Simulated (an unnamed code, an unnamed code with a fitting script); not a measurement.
## Interlayer binding of SrHI (P4/nmm) on a ladder of methods

Aim: interlayer binding of SrHI (P4/nmm) by density functionals and by RPA.

Calculated with the unnamed code; density functionals and EXX+RPA, plane waves.

## Step 1: Set-up

The structure is tetragonal, space group P4/nmm (No. 129). The conventional cell has a = 4.371 Å, b = 4.371 Å, c = 8.450 Å, α = 90.00°, β = 90.00°, γ = 90.00°. Sr has 4 H at 2.51 Å and 5 I at 3.40 to 3.88 Å nearest. Nearest to H lie 4 Sr at 2.51 Å. Nearest to I lie 5 Sr at 3.40 to 3.88 Å and 4 H at 3.44 Å. Farther neighbours and most contacts between anions are not listed.

Geometry: measured cell, ions relaxed with LDA, layers rigid. The runs that relaxed it are not among those shown. The program's search for lower electronic states was switched off, so nothing shows that the state found is the lowest. Spin-orbit coupling is left out unless a step names it.

## Step 2: Energy LDA

This step: DFT, LDA, plane waves, PAW.

input.yaml reads:

```yaml
crystal:
  lattice:
    - [4.371, 0.0, 0.0]
    - [0.0, 4.371, 0.0]
    - [0.0, 0.0, 8.45]
  atoms:
    - { symbol: Sr, position: [1.0, 0.5, 0.1450569819] }
    - { symbol: Sr, position: [0.5, 0.0, 0.8549430181] }
    - { symbol: H, position: [0.0, 1.0, 0.0] }
    - { symbol: H, position: [0.5, 0.5, 0.0] }
    - { symbol: I, position: [0.0, 0.5, 0.6863771706] }
    - { symbol: I, position: [0.5, 0.0, 0.3136228294] }
kpoints:
  mp_grid: { grid: [6, 6, 4] }
hamiltonian:
  xc: lda
  pseudopotentials: { kind: paw, source: dft }
scf:
  occupations: { method: fixed }
  n_extra_bands: 6
  lower_state_search: "off"
  convergence: { dr2_threshold: 1.0e-09 }
output:
  eigenvalues: true
```

Command:

```sh
$ dft run input.yaml --threads 4 --pin off --max-ram 18432MiB --backend cpu --events-out ev --progress --plain --runs-dir out
```

Numbers of over 12 decimals in the logs are rounded to 6 here.

The log of the run:

```text
scf.n_extra_bands = 6 over 28 filled bands (N_el = 56.0): the run solves 34 bands
Engine: dft, aarch64-unknown-linux-gnu
Pseudopotentials: kind: paw
Pseudopotential: Sr, paw, valence charge 10, recommended cutoff 350 eV (normal), Sr.paw
Pseudopotential: H, paw, valence charge 1, recommended cutoff 800 eV (normal), H.paw
Pseudopotential: I, paw, valence charge 17, recommended cutoff 520 eV (normal), I.paw
Functional definition: SPW92
  exchange = slater_x
  correlation = pw_c
Crystal: 6 atoms, lattice volume = 161.443 Å³
Basis set: ecut = 800 eV, 8259 PW (Γ)
Bands: 34, of which v1, the nominal top of the filled ones, is band 28 counted from 1 (27 counted from 0)
Symmetry: 16 space group operations
Space group: P4/nmm (ITA 129), of the structure as read, at distance tolerance 5.4e-5 Å
k-points: 30 of 144
Non-local potential: Sr, projectors of the file, l = 0: 2, l = 1: 2, l = 2: 2, l = 3: 1
Non-local potential: H, projectors of the file, l = 0: 2, l = 1: 1, l = 2: 1
Non-local potential: I, projectors of the file, l = 0: 2, l = 1: 2, l = 2: 3, l = 3: 2
PAW form: soft (Blöchl's): semilocal exchange-correlation on the pseudo side does not see the compensation charge
PAW frozen core: Sr, regenerated for the run's functional, and the local potential with it (the file was generated under x = pbe(κ = 0.804, μ = 0.219515), c = pbe(β = 0.066725))
PAW frozen core: I, regenerated for the run's functional, and the local potential with it (the file was generated under x = pbe(κ = 0.804, μ = 0.219515), c = pbe(β = 0.066725))
PAW one-centre angular grid: Sr, 194 points (default); XC on 64 Gauss nodes
PAW one-centre angular grid: H, 110 points (default); XC on 64 Gauss nodes
PAW one-centre angular grid: I, 590 points (default); XC on 64 Gauss nodes
Initial density: superposition of atomic densities (chi_scale 0.1, normalization cell, long waves kept (reshape's long-wave potential 0.43 eV rms))
Initial wavefunctions: pseudopotential atomic-orbital guess
Functional: x = slater, c = lda
SCF iter   1: F=—  HF=-21659.987306 eV  |F-HF|=—  |Δ(HF+E_count)|=         —  Δρ=9.26e-2  dr2=1.03e2  ethr=3.10e-3  ⟨swp⟩=5.9  Hψ=4005  notcnv=0  defer=102
preconditioner: auto → Resta (q_TF=auto, 2.287 Å⁻¹)  ε∞=5.7  [insulator: Δε(μ)=0.000 eV  Ē_g=6.056 eV  n_scr=38 (ndim 8)  ℏωp=13.1 eV  f_vac=0.004  ε∞_Penn≈5.7]
SCF iter   2: F=—  HF=-21645.802925 eV  |F-HF|=—  |Δ(HF+E_count)|=    1.42e1  Δρ=2.29e-2  dr2=2.14e0  ethr=3.10e-3  ⟨swp⟩=4.5  Hψ=2675  notcnv=0  defer=90
SCF iter   3: F=—  HF=-21645.143290 eV  |F-HF|=—  |Δ(HF+E_count)|=   6.60e-1  Δρ=1.24e-2  dr2=6.71e-1  ethr=3.10e-3  ⟨swp⟩=3.0  Hψ=1393  notcnv=0  defer=108
SCF iter   4: F=—  HF=-21644.921367 eV  |F-HF|=—  |Δ(HF+E_count)|=   2.22e-1  Δρ=3.38e-3  dr2=3.23e-2  ethr=1.20e-3  ⟨swp⟩=3.1  Hψ=1589  notcnv=0  defer=108
SCF iter   5: F=—  HF=-21644.917503 eV  |F-HF|=—  |Δ(HF+E_count)|=   3.86e-3  Δρ=6.90e-4  dr2=8.12e-4  ethr=5.77e-5  ⟨swp⟩=3.8  Hψ=1484  notcnv=0  defer=120
SCF iter   6: F=—  HF=-21644.917561 eV  |F-HF|=—  |Δ(HF+E_count)|=   5.86e-5  Δρ=1.48e-4  dr2=3.53e-5  ethr=1.45e-6  ⟨swp⟩=2.0  Hψ=1847  notcnv=0  defer=120
SCF iter   7: F=—  HF=-21644.917600 eV  |F-HF|=—  |Δ(HF+E_count)|=   3.92e-5  Δρ=3.60e-5  dr2=2.00e-6  ethr=6.31e-8  ⟨swp⟩=2.0  Hψ=1815  notcnv=0  defer=120
SCF iter   8: F=—  HF=-21644.917513 eV  |F-HF|=—  |Δ(HF+E_count)|=   8.72e-5  Δρ=1.36e-5  dr2=3.86e-7  ethr=3.56e-9  ⟨swp⟩=2.0  Hψ=1851  notcnv=0  defer=116
SCF iter   9: F=—  HF=-21644.917513 eV  |F-HF|=—  |Δ(HF+E_count)|=   7.63e-9  Δρ=2.50e-6  dr2=1.68e-8  ethr=6.89e-10  ⟨swp⟩=2.0  Hψ=1804  notcnv=0  defer=116
SCF iter  10: F=-21644.917513 eV  HF=-21644.917513 eV  |F-HF|=1.67e-10  |Δ(HF+E_count)|=  3.64e-11  Δρ=4.62e-7  dr2=4.19e-10  ethr=1.79e-12  ⟨swp⟩=11.7  Hψ=5333  notcnv=0
SCF 1 converged in 10 iterations: F = -21644.917513 eV  dr2 = 4.19e-10
[...]
SCF converged after 10 iterations
Free energy (F): -21644.917513 eV
Harris-Foulkes:  -21644.917513 eV  (|F-HF|=1.67e-10)
Internal energy: -21644.917513 eV  (E = F + TS)
E sigma→0 (E₀):  -21644.917513 eV
Fermi energy:    5.463042 eV
--- Per-component energies (eV) ---
  E_band       = -979.389080
  E_kinetic    = 1125.846652
  E_local      = -7747.064108  (includes V_loc(G=0)·N_el)
  E_nonlocal   = 2311.009884
  E_hartree    = 2430.600318
  E_xc         = -842.572225
  E_vxc        = -717.265548  (∫ρ·V_xc dr)
  E_paw        = -14294.519117  (= ΣΔE_a)
  E_vpaw       = -813.116158  (= ΣTr[D̂ρ^β])
  E_aug_tail   = -0.000093  (compensation charges beyond the density's cutoff)
  E_ewald      = -4630.372653
  E_core_change = 2.153828  (= ΣΔE_core)
  E_smearing   = -0.000000  (= −TS)
  E_closure    = 0.000000  (closes the sum)
  Σ components = -21644.917513   (vs F -21644.917513, Δ=0.00e0)
--- Band table (eV; the first three rows and the last of 30) ---
  k-point 0: bands = [... 24 lower, 4.0604, 4.3631, 4.3631, 4.3939, 8.7015, 8.9772, 9.7311, 9.7311, ... 2 higher]
  k-point 1: bands = [... 24 lower, 4.0378, 4.3889, 4.3889, 5.0375, 8.6242, 9.2147, 9.3642, 9.7371, ... 2 higher]
  k-point 2: bands = [... 24 lower, 4.0182, 4.4118, 4.4118, 5.4630, 8.5567, 8.9574, 9.6962, 9.7434, ... 2 higher]
  k-point 29: bands = [... 24 lower, 3.5729, 3.5729, 4.0910, 4.0910, 9.4321, 9.4321, 10.0263, 10.0263, ... 2 higher]
```

It took 8.6 s on 4 threads of Arm Neoverse V1, shared host; peak memory 0.85 GiB; 34 s of CPU time.

Reading the cycles: dr2 is the Hartree energy of the density residual (eV), the measure of convergence; HF is the Harris–Foulkes estimate of the energy, which meets the free energy F at convergence.

Total energy -21644.9175 eV.

## Step 3: Energy r2SCAN

The meta-GGA depends on the orbitals through the kinetic-energy density, which usually opens the gap somewhat.

This step: DFT, r2SCAN, plane waves, PAW.

Edit input.yaml of step 2 so:

```diff
@@ -15,3 +15,3 @@
 hamiltonian:
-  xc: lda
+  xc: r2scan
   pseudopotentials: { kind: paw, source: dft }
```

The log of the run:

```text
[...]
Crystal: 6 atoms, lattice volume = 161.443 Å³
Basis set: ecut = 1000 eV, 11603 PW (Γ), exchange–correlation on 192×192×360 points (64 copies of the dense FFT grid, shifted against one another)
Bands: 34, of which v1, the nominal top of the filled ones, is band 28 counted from 1 (27 counted from 0)
Symmetry: 16 space group operations
[...]
k-points: 30 of 144
[...]
--- Band table (eV; the first three rows and the last of 30) ---
  k-point 0: bands = [... 24 lower, 4.0301, 4.3364, 4.3364, 4.4426, 9.3573, 9.6870, 10.4100, 10.4100, ... 2 higher]
  k-point 1: bands = [... 24 lower, 4.0094, 4.3598, 4.3598, 5.0481, 9.2745, 9.9241, 10.3715, 10.4174, ... 2 higher]
  k-point 2: bands = [... 24 lower, 3.9912, 4.3808, 4.3808, 5.4275, 9.2031, 9.9973, 10.4253, 10.4253, ... 2 higher]
  k-point 29: bands = [... 24 lower, 3.5973, 3.5973, 4.0189, 4.0189, 10.2453, 10.2453, 10.7827, 10.7827, ... 2 higher]
[key lines of the parts left out:]
SCF converged after 11 iterations
Free energy (F): -22211.687646 eV
Fermi energy:    5.427525 eV
```

The job ended after 21 s (4 threads; peak memory 1.8 GiB; 84 s of CPU time).

Total energy -22211.6876 eV.

## Step 4: Energy r2SCAN+rVV10

This step: DFT, r2SCAN with rVV10, plane waves, PAW.

Edit input.yaml of step 3 so:

```diff
@@ -17,2 +17,3 @@
   pseudopotentials: { kind: paw, source: dft }
+  dispersion: rvv10
 scf:
```

The log of the run:

```text
[...]
Crystal: 6 atoms, lattice volume = 161.443 Å³
Basis set: ecut = 1000 eV, 11603 PW (Γ), exchange–correlation on 216×216×400 points (64 copies of the dense FFT grid, shifted against one another)
Bands: 34, of which v1, the nominal top of the filled ones, is band 28 counted from 1 (27 counted from 0)
Symmetry: 16 space group operations
[...]
k-points: 30 of 144
[...]
--- Band table (eV; the first three rows and the last of 30) ---
  k-point 0: bands = [... 24 lower, 4.0110, 4.3208, 4.3208, 4.4139, 9.3114, 9.6076, 10.3743, 10.3743, ... 2 higher]
  k-point 1: bands = [... 24 lower, 3.9901, 4.3445, 4.3445, 5.0307, 9.2258, 9.8462, 10.2868, 10.3822, ... 2 higher]
  k-point 2: bands = [... 24 lower, 3.9718, 4.3657, 4.3657, 5.4169, 9.1524, 9.9147, 10.3688, 10.3906, ... 2 higher]
  k-point 29: bands = [... 24 lower, 3.5708, 3.5708, 4.0030, 4.0030, 10.1903, 10.1903, 10.7058, 10.7058, ... 2 higher]
[key lines of the parts left out:]
SCF converged after 11 iterations
Free energy (F): -22204.520820 eV
Fermi energy:    5.416933 eV
```

Elapsed: 40 s, on 4 threads; peak memory 2.2 GiB; 2.6 min of CPU time.

Total energy -22204.5208 eV.

## Step 5: Energy r2SCAN-D4

This step: DFT, r2SCAN with D4 dispersion, plane waves, PAW.

Edit input.yaml of step 4 so:

```diff
@@ -17,3 +17,3 @@
   pseudopotentials: { kind: paw, source: dft }
-  dispersion: rvv10
+  dispersion: d4
 scf:
```

The log of the run:

```text
[...]
Crystal: 6 atoms, lattice volume = 161.443 Å³
Basis set: ecut = 1000 eV, 11603 PW (Γ), exchange–correlation on 192×192×360 points (64 copies of the dense FFT grid, shifted against one another)
Bands: 34, of which v1, the nominal top of the filled ones, is band 28 counted from 1 (27 counted from 0)
Symmetry: 16 space group operations
[...]
k-points: 30 of 144
[...]
--- Band table (eV; the first three rows and the last of 30) ---
  k-point 0: bands = [... 24 lower, 4.0301, 4.3364, 4.3364, 4.4426, 9.3573, 9.6870, 10.4100, 10.4100, ... 2 higher]
  k-point 1: bands = [... 24 lower, 4.0094, 4.3598, 4.3598, 5.0481, 9.2745, 9.9241, 10.3715, 10.4174, ... 2 higher]
  k-point 2: bands = [... 24 lower, 3.9912, 4.3808, 4.3808, 5.4275, 9.2031, 9.9973, 10.4253, 10.4253, ... 2 higher]
  k-point 29: bands = [... 24 lower, 3.5973, 3.5973, 4.0189, 4.0189, 10.2453, 10.2453, 10.7827, 10.7827, ... 2 higher]
[key lines of the parts left out:]
SCF converged after 11 iterations
Free energy (F): -22212.110125 eV
Fermi energy:    5.427525 eV
```

Wall time 22 s (4 threads); peak memory 1.8 GiB.

Total energy -22212.1101 eV.

## Step 6: Energy HSE06

The screened hybrid is the usual rung above semilocal functionals: a quarter of exact exchange, cut off beyond a few ångström.

This step: DFT, HSE06, plane waves, PAW.

Edit input.yaml of step 5 so:

```diff
@@ -13,7 +13,6 @@
 kpoints:
-  mp_grid: { grid: [6, 6, 4] }
+  mp_grid: { grid: [3, 3, 2] }
 hamiltonian:
-  xc: r2scan
+  xc: hse06
   pseudopotentials: { kind: paw, source: dft }
-  dispersion: d4
 scf:
```

The log of the run:

```text
[...]
davidson cushion auto → on  (no smearing: the cushion is to keep the highest requested band from converging to the state above it; pin scf.eigensolver.cushion to override)
Crystal: 6 atoms, lattice volume = 161.443 Å³
Basis set: ecut = 800 eV, 8259 PW (Γ)
Bands: 34, of which v1, the nominal top of the filled ones, is band 28 counted from 1 (27 counted from 0)
Symmetry: 16 space group operations
[...]
k-points: 6 of 18
[...]
Fermi energy:    5.078219 eV
[...]
--- Band table (eV; the first three rows and the last of 6) ---
  k-point 0: bands = [... 24 lower, 3.6346, 3.9579, 3.9579, 4.0186, 9.4775, 9.7991, 10.6001, 10.6001, ... 2 higher]
  k-point 1: bands = [... 24 lower, 3.5940, 4.0039, 4.0039, 5.0782, 9.3098, 9.8970, 10.5460, 10.6227, ... 2 higher]
  k-point 2: bands = [... 24 lower, 3.6857, 3.8259, 4.1487, 4.6018, 9.7399, 10.0062, 10.2104, 10.2942, ... 2 higher]
  k-point 5: bands = [... 24 lower, 3.2687, 3.2884, 3.6978, 4.0181, 10.0518, 10.6701, 11.0961, 11.2623, ... 2 higher]
[key lines of the parts left out:]
Free energy (F): -22174.358055 eV
```

Run time: 36 s. Hardware: 4 threads; peak memory 5.5 GiB.

Total energy -22174.3581 eV.

## Step 7: Energy HSE06-D3(BJ)

This step: DFT, HSE06 with D3(BJ) dispersion, plane waves, PAW.

Edit input.yaml of step 6 so:

```diff
@@ -17,2 +17,3 @@
   pseudopotentials: { kind: paw, source: dft }
+  dispersion: d3bj
 scf:
```

The log of the run:

```text
[...]
Crystal: 6 atoms, lattice volume = 161.443 Å³
Basis set: ecut = 800 eV, 8259 PW (Γ)
Bands: 34, of which v1, the nominal top of the filled ones, is band 28 counted from 1 (27 counted from 0)
Symmetry: 16 space group operations
[...]
k-points: 6 of 18
[...]
SCF iter   1: F=—  HF=-22176.071253 eV  |F-HF|=—  |Δ(HF+E_count)|=         —  Δρ=9.26e-2  dr2=9.92e1  ethr=1.00e-1  ⟨swp⟩=7.7  Hψ=707  notcnv=0
[...]
Fermi energy:    5.078219 eV
[...]
--- Band table (eV; the first three rows and the last of 6) ---
  k-point 0: bands = [... 24 lower, 3.6346, 3.9579, 3.9579, 4.0186, 9.4775, 9.7991, 10.6001, 10.6001, ... 2 higher]
  k-point 1: bands = [... 24 lower, 3.5940, 4.0039, 4.0039, 5.0782, 9.3098, 9.8970, 10.5460, 10.6227, ... 2 higher]
  k-point 2: bands = [... 24 lower, 3.6857, 3.8259, 4.1487, 4.6018, 9.7399, 10.0062, 10.2104, 10.2942, ... 2 higher]
  k-point 5: bands = [... 24 lower, 3.2687, 3.2884, 3.6978, 4.0181, 10.0518, 10.6701, 11.0961, 11.2623, ... 2 higher]
[key lines of the parts left out:]
Free energy (F): -22176.220552 eV
```

Elapsed: 36 s, on 4 threads; peak memory 5.5 GiB; 2.2 min of CPU time.

Total energy -22176.2206 eV.

## Step 8: Energy RPA

The RPA correlation energy is summed at several response cutoffs, since it converges slowly from above.

This step: EXX+RPA on LDA, plane waves, norm-conserving pseudopotentials.

input.yaml, the sections that differ from step 7:

```yaml
hamiltonian:
  xc: lda
  pseudopotentials: { kind: nc, xc_functional: pbe }
scf:
  occupations: { method: fixed }
  lower_state_search: "off"
  convergence: { dr2_threshold: 1.0e-09 }
output:
  rpa_energy:
    ecut_chi_ladder: [180, 210, 240, 270, 300]
    long_wavelength: optical_limit
    n_empty_bands: 673
basis:
  ecutwfc: 979.609905
  xc_grid: 3
# crystal, kpoints: as in step 7
```

The log of the run:

```text
[...]
Crystal: 6 atoms, lattice volume = 161.443 Å³
Basis set: ecut = 979.609905 eV, 11211 PW (Γ), exchange–correlation on 135×135×270 points (27 copies of the dense FFT grid, shifted against one another)
Bands: 24, of which v1, the nominal top of the filled ones, is band 18 counted from 1 (17 counted from 0)
Symmetry: 16 space group operations
[...]
k-points: 6 of 18
[...]
SCF iter   1: F=—  HF=-2606.127822 eV  |F-HF|=—  |Δ(HF+E_count)|=         —  Δρ=6.32e-2  dr2=4.47e1  ethr=3.10e-3  ⟨swp⟩=6.8  Hψ=852  notcnv=0  defer=20
[...]
SCF iter  10: F=-2597.934167 eV  HF=-2597.934167 eV  |F-HF|=6.28e-11  |Δ(HF+E_count)|=   1.86e-9  Δρ=3.49e-7  dr2=1.85e-10  ethr=2.78e-12  ⟨swp⟩=15.2  Hψ=1142  notcnv=0
SCF 1 converged in 10 iterations: F = -2597.934167 eV  dr2 = 1.85e-10
NSCF: frozen V_eff on 6 k-points
EXX+RPA screening: q 1/6 (q-point 3)
EXX+RPA screening: q 2/6 (q-point 4)
EXX+RPA screening: q 3/6 (q-point 5)
EXX+RPA screening: q 4/6 (q-point 6)
EXX+RPA screening: q 5/6 (q-point 2)
EXX+RPA screening: q 6/6 (q-point 1)
[...]
SCF converged after 10 iterations
Free energy (F): -2597.934167 eV
[...]
Internal energy: -2597.934167 eV  (E = F + TS)
E sigma→0 (E₀):  -2597.934167 eV
Fermi energy:    4.600476 eV
[...]
--- Band table (eV; the first three rows and the last of 6) ---
  k-point 0: bands = [... 14 lower, 3.1838, 3.4949, 3.4949, 3.5058, 7.7364, 8.0216, 8.7951, 8.7951, ... 2 higher]
  k-point 1: bands = [... 14 lower, 3.1398, 3.5460, 3.5460, 4.6005, 7.5882, 8.0847, 8.7512, 8.8065, ... 2 higher]
  k-point 2: bands = [... 14 lower, 3.2236, 3.3492, 3.7018, 4.1609, 7.9693, 8.2206, 8.4051, 8.5236, ... 2 higher]
  k-point 5: bands = [... 14 lower, 2.8159, 2.8394, 3.3082, 3.5755, 8.3130, 8.8725, 9.2764, 9.4142, ... 2 higher]
--- EXX+RPA: 3×3×2 mesh (6 irreducible q, 60/108 k–q pairs), 691 bands' worth read of 696 solved (the sum completed by the states above those read; Γ's head and wings end at those read), 18 occupied, 12 to 13 frequency nodes, the response taken to reach 860.6 eV, pair-density box ratio 4, q→0 included in E_x (Coulomb truncated on the Wigner–Seitz cell) and E_c (k·p head, wings) ---
  smallest occupied→empty transition 2.988e0 eV, smallest direct gap 2.988e0 eV
  indirect gap at most 2.988e0 eV, over 6 k-points of the mesh
  bands read: the sum over 691 bands ends inside a degenerate multiplet in 1 slot, whose members it reads at an even weight; the widest, k=0: bands 691 to 692 (counted from 1) at 1/2 each
  E_x                     =      -347.514297 eV
  E_xc[n_v+n_c], E_xc[n_v] =      -683.293379, -373.486520 eV (parent functional, the pass's orbitals; any nonlocal part keeps n_c)
  E_c ladder  E_cut^χ (eV)   ⟨N_G⟩      E_cut^sphere (eV)      E_c (eV)
                  180.00      887.4            180.28        -45.821326
                  210.00     1117.1            210.18        -46.950036
                  240.00     1361.3            239.80        -47.763040
                  270.00     1630.7            270.48        -48.387922
                  300.00     1904.2            299.93        -48.839579
  E_c(E_cut→∞)            =       -51.463548 ± 0.029678 eV  (E_cut^-3/2 fit over 5 rungs)
  S(q), 5 of 5 wave vectors   |q| (1/Å)       S_0(q)   S_0 (bands read)   S_RPA(q)   (top rung; structure_factors; the frequency nodes sum S_0 to within 2.9e-7)
    ( 0.0000,  0.0000,  0.5000)    0.37179     0.046118           0.046053   0.022884
    ( 0.0000,  0.3333,  0.0000)    0.47916     0.075140           0.075031   0.038164
    ( 0.0000,  0.3333,  0.5000)    0.60648     0.111010           0.110835   0.059390
    ( 0.3333,  0.3333,  0.0000)    0.67763     0.135658           0.135439   0.073793
    ( 0.3333,  0.3333,  0.5000)    0.77292     0.165581           0.165297   0.093844
  core–valence xc dropped  : E_EXX =     -2262.155085 eV   E_EXX+RPA =     -2313.618633 eV
  core–valence xc semilocal: E_EXX =     -2571.961944 eV   E_EXX+RPA =     -2623.425492 eV
```

Run time: 17 min. Hardware: 4 threads; peak memory 5.9 GiB.

Numbers from this step:

```yaml
exact_exchange_energy: -347.5143 eV
rpa_correlation_energy: -51.4635 eV
```

Extrapolated from these cutoffs, the correlation energy is -8.58 eV per atom (fit error 0.00); such a limit moves with the range of cutoffs.

[end of part 1 of 2]

[Paths, hosts, dates, memory and timing lines, banners, echoed tables and standing remarks are left out of the program output.]

[Logs are printed without paths, hosts, clocks, repeated set-up lines and the standing remarks that a program may print on its own settings, such as how far it seeks lower states.]

[Runs of the session that timed out or met a known fault of the program may be left out.]

[Hosts, paths, dates, database ids (printed as entryN), source tags and the programs' standing remarks are cut or masked in the printed files.]
